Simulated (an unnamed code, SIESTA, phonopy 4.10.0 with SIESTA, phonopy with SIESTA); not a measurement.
# C (Diamond): converging finite-displacement phonons, part 3 of 3

Which setting is enough for the force constants of C (Diamond)?

unnamed code; DFT LDA, scalar-relativistic, plane waves, PAW (first level; the others are named where they enter).

So far, highest optical zone-centre mode (no LO-TO term) (cm⁻¹): step 6 (linear response in the unnamed code, LDA) 1323; step 8 (from forces to phonons, energy shift 0.001 Ry) 1369; step 11 (force constants by phonopy, energy shift 0.005 Ry) 1375; step 14 (force constants by phonopy, energy shift 0.01 Ry) 1375; step 17 (from forces to phonons, energy shift 0.02 Ry) 1363.

## (19) Displaced cells, energy shift 0.05 Ry

Level of this step: DFT LDA, numerical atomic orbitals (DZP), PseudoDojo norm-conserving pseudopotentials converted to PSML (SIESTA).

File forces.py:

```python
import os
import numpy as np
from ase.io import read, write
from ase.units import Rydberg
from ase.calculators.siesta import Siesta
from ase.calculators.siesta.parameters import Species
from glob import glob

def calculator(label):
    return Siesta(label='siesta', directory=label, command='mpirun -n 2 siesta < PREFIX.fdf > PREFIX.out', xc='PW92', basis_set='DZP',
                  energy_shift=0.05 * Rydberg, mesh_cutoff=800 * Rydberg, spin='non-polarized', pseudo_path=os.path.abspath('pseudo'), symlink_pseudos=True,
                  species=[Species(symbol=e, basis_set='DZP', pseudopotential=e + '.psml') for e in ['C']],
                  fdf_arguments={'kgrid.MonkhorstPack': ['12 0 0 0.0', '0 12 0 0.0', '0 0 12 0.0'], 'SCF.DM.Tolerance': 1e-6, 'MaxSCFIterations': 200, 'SCF.MustConverge': True,
                                 'ElectronicTemperature': '0.01 eV', 'SCF.Mixer.Weight': 0.2, 'SCF.Mixer.History': 8, 'Diag.ParallelOverK': True,
                                 'Grid.CellSampling': ['0.5 0.5 0.0', '0.5 0.0 0.5', '0.0 0.5 0.5']})

forces = []
for name in sorted(glob('POSCAR-*')):
    atoms = read(name, format='vasp')
    atoms.calc = calculator(name.replace('POSCAR', 'disp'))
    forces.append(atoms.get_forces())
    print(name, 'energy', round(atoms.get_potential_energy(), 6), 'eV  largest force', round(float(abs(forces[-1]).max()), 5), 'eV/A', flush=True)
np.save('forces.npy', np.array(forces))
```

File POSCAR:

```
C 
 1.0000000000000000
    -1.7658712171871818    0.0000000000000000    1.7658712171871818
     0.0000000000000000    1.7658712171871818    1.7658712171871818
    -1.7658712171871818    1.7658712171871818   -0.0000000000000000
 C  
   2
Direct
  0.5000000000000000  0.5000000000000000  0.5000000000000000
  0.2500000000000000  0.2500000000000000  0.2500000000000000
```

File displace.py:

```python
import phonopy
from phonopy.interface.calculator import read_crystal_structure, write_supercells_with_displacements

cell, info = read_crystal_structure('POSCAR', interface_mode='vasp')
ph = phonopy.Phonopy(cell, supercell_matrix=[1, 1, 1], primitive_matrix='P')
ph.generate_displacements(distance=0.02)
write_supercells_with_displacements('vasp', ph.supercell, ph.supercells_with_displacements)
ph.save('phonopy_disp.yaml')
print(len(ph.supercells_with_displacements), 'displaced supercells of', len(ph.supercell), 'atoms')
```

Run with:

```
python displace.py
python forces.py
```

Output:

```text
POSCAR-001 energy -327.777368 eV  largest force 0.56167 eV/A
```

The largest force component is 0.56 eV/Å.

## (20) Force constants by phonopy, energy shift 0.05 Ry

File phonons.py:

```python
import numpy as np
import phonopy

ph = phonopy.load('phonopy_disp.yaml', produce_fc=False, is_nac=False)
f = np.load('forces.npy')
ph.forces = f - f.mean(axis=1, keepdims=True)
ph.produce_force_constants()
ph.symmetrize_force_constants()
ph.run_qpoints([[0, 0, 0]])
print('THz', np.round(ph.qpoints.frequencies[0], 3))
ph.set_irreps([0, 0, 0], degeneracy_tolerance=0.05)
ph.show_irreps()
```

Run with:

```
python phonons.py
```

Output:

```text
THz [ 0.   0.   0.  40.2 40.2 40.2]

-------------------------------
  Irreducible representations
-------------------------------
q-point: [0. 0. 0.]
Point group: m-3m
Point group at q-point: m-3m

Original rotation matrices:

     1         2         3         4         5         6
 --------  --------  --------  --------  --------  --------
  1  0  0   1  1  1   0  1  0   0  0 -1   0  0  1  -1  0  0
  0  1  0   0  0 -1   1  0  0   1  1  1  -1 -1 -1   0 -1  0
  0  0  1  -1  0  0  -1 -1 -1   0 -1  0   1  0  0   1  1  1

     7         8         9        10        11        12
 --------  --------  --------  --------  --------  --------
[...]
13        14        15        16        17        18
 --------  --------  --------  --------  --------  --------
[...]
37        38        39        40        41        42
[...]
43        44        45        46        47        48
[...]
Transformation matrix:

-0.500  0.000 -0.500
 0.000  0.500  0.500
 0.500  0.500  0.000

Rotation matrices after transformation matrix:

[...]
C4^2       C2        C3        C2        C3        C4
[...]
C3        C2        C3        C4        C3        C4
[...]
C3        C2        C3        C2        C3        C4
[...]
i        S4        sgh       S4        sgh       sgd
[...]
sgh       sgd       S6        sgd       S6        S4
[...]
S6        sgd       S6        S4        S6        S4
 --------  --------  --------  --------  --------  --------
[...]
S6        sgd       S6        sgd       S6        S4
 --------  --------  --------  --------  --------  --------
[...]
0  0 -1   0  0 -1   0  0  1   0  0  1   0  0  1   0  0  1
  1  0  0   0 -1  0  -1  0  0   0  1  0   1  0  0   0 -1  0

Character table:

  1 (  -0.000): T1u
    ( 3,   0.0) ( 1,   0.0) ( 1, 180.0) ( 1,   0.0) ( 1, 180.0) ( 1, 180.0)
    ( 1, 180.0) ( 1, 180.0) ( 0,   0.0) ( 1, 180.0) ( 0,   0.0) ( 1,   0.0)
    ( 0,   0.0) ( 1, 180.0) ( 0,   0.0) ( 1,   0.0) ( 0,   0.0) ( 1,   0.0)
[...]
4 (  40.200): T2g
[...]
( 0,   0.0) ( 1,   0.0) ( 0,   0.0) ( 1, 180.0) ( 0,   0.0) ( 1, 180.0)
    ( 0,   0.0) ( 1,   0.0) ( 0,   0.0) ( 1,   0.0) ( 0,   0.0) ( 1, 180.0)
```

The highest optical mode goes from 1323 cm⁻¹ in the first run to 1341 cm⁻¹ in the same cell.

## (21) Side by side: unnamed-code LDA and SIESTA LDA DZP, shift 0.05 Ry

Worked out from the results:

- root-mean-square difference: 17.5 cm⁻¹
- largest difference: 17.5 cm⁻¹

Optical modes, paired by symmetry label. Frequencies side by side, by row:

| q (reciprocal lattice) | mode | unnamed-code LDA (cm⁻¹) | SIESTA LDA DZP, shift 0.05 Ry (cm⁻¹) |
| --- | --- | --- | --- |
| 0 0 0 | 4 | 1323 | 1341 |
| 0 0 0 | 5 | 1323 | 1341 |
| 0 0 0 | 6 | 1323 | 1341 |

The largest difference on the solved modes is 17.5 cm⁻¹, 1.3 % of the first level's highest frequency, on a mode that goes from 1323 to 1341 cm⁻¹.

## (22) The ladder

Results are set side by side.

Optical modes at the zone centre, no LO-TO term. Levels:

| level | volume (Å³/atom) | highest (cm⁻¹) | median (cm⁻¹) | lowest optical (cm⁻¹) | imaginary modes | CPU time (s) |
| --- | --- | --- | --- | --- | --- | --- |
| unnamed-code LDA | 5.507 | 1323 | 1323 | 1323 | 0 | 45.4 |
| SIESTA LDA DZP, shift 0.001 Ry | 5.507 | 1369 | 1369 | 1369 | 0 | – |
| SIESTA LDA DZP, shift 0.005 Ry | 5.507 | 1375 | 1375 | 1375 | 0 | – |
| SIESTA LDA DZP, shift 0.01 Ry | 5.507 | 1375 | 1375 | 1375 | 0 | – |
| SIESTA LDA DZP, shift 0.02 Ry | 5.507 | 1363 | 1363 | 1363 | 0 | – |
| SIESTA LDA DZP, shift 0.05 Ry | 5.507 | 1341 | 1341 | 1341 | 0 | – |

The highest mode spans 1323.4 to 1375.1 cm⁻¹ over the rows.

## (23) What came out

| Item | Value |
| --- | --- |
| space group after relaxation | Fd-3m |
| volume per atom | 5.51 Å³ |
| gap on the k-mesh | 4.20 eV |
| highest and lowest optical mode, unnamed-code LDA | 1323 and 1323 cm⁻¹ |
| highest and lowest optical mode, SIESTA LDA DZP, shift 0.001 Ry | 1369 and 1369 cm⁻¹ |
| highest and lowest optical mode, SIESTA LDA DZP, shift 0.005 Ry | 1375 and 1375 cm⁻¹ |
| highest and lowest optical mode, SIESTA LDA DZP, shift 0.01 Ry | 1375 and 1375 cm⁻¹ |
| highest and lowest optical mode, SIESTA LDA DZP, shift 0.02 Ry | 1363 and 1363 cm⁻¹ |
| highest and lowest optical mode, SIESTA LDA DZP, shift 0.05 Ry | 1341 and 1341 cm⁻¹ |
| highest optical zone-centre mode (no LO-TO term) (first level) | 1323 cm⁻¹ |

In words: Beside shift 0.001 Ry, shift 0.005 Ry, shift 0.01 Ry and shift 0.02 Ry hold all modes within the tolerance of 13 cm⁻¹, while shift 0.05 Ry moves one by 28.5 cm⁻¹. Against the linear-response reference shift 0.001 Ry misses by 3.5 % of its highest frequency (root mean square), an offset that the series doesn't resolve (program, basis, potentials); shift 0.05 Ry comes nearer, at 1.3 %. With unnamed-code LDA the optical modes of C (Diamond) at the zone centre lie at 1323 cm⁻¹, so it is stable at Γ. No row of the table has an imaginary mode at the zone centre; other wavevectors were not solved. All members share one cell. These are harmonic frequencies at zero temperature: anharmonic shifts and linewidths and thermal expansion are left out.

Comparison with the measured values:

| quantity | measured | LDA |
| --- | --- | --- |
| lattice constant a (Å) | 3.5669 | 3.532 (-1.0 %) |
| Raman mode, first-order Raman line of … (cm⁻¹) | 1332.6 | 1323 (-0.7 %) |

Measured values from arxiv:1902.02958 (2019) and pmc:6915693 (2019).

How well it matches: The lattice constant a is off by -1.0 %: fair agreement. The Raman mode is off by -0.7 %: good agreement. The grades are ours: good and fair within 0.7 and 1.5 % for the lattice constant a and 3 and 7 % for the Raman mode. 1 further measured lines are left out: they lack a usable label, or no computed mode of their label or degeneracy could be paired (by label, or within 15 % without labels). Zero-point motion and thermal expansion (measured at up to 300 K) are not in the computed lattice constants and Raman mode.

[Host names and launcher messages were left out of these logs when they were recorded.]

[Logs are printed without paths, hosts, clocks, repeated set-up lines and the standing remarks that a program may print on its own settings, such as how far it seeks lower states.]

[Hosts, paths, dates, database ids (printed as entryN), source tags and the programs' standing remarks are cut or masked in the printed files.]
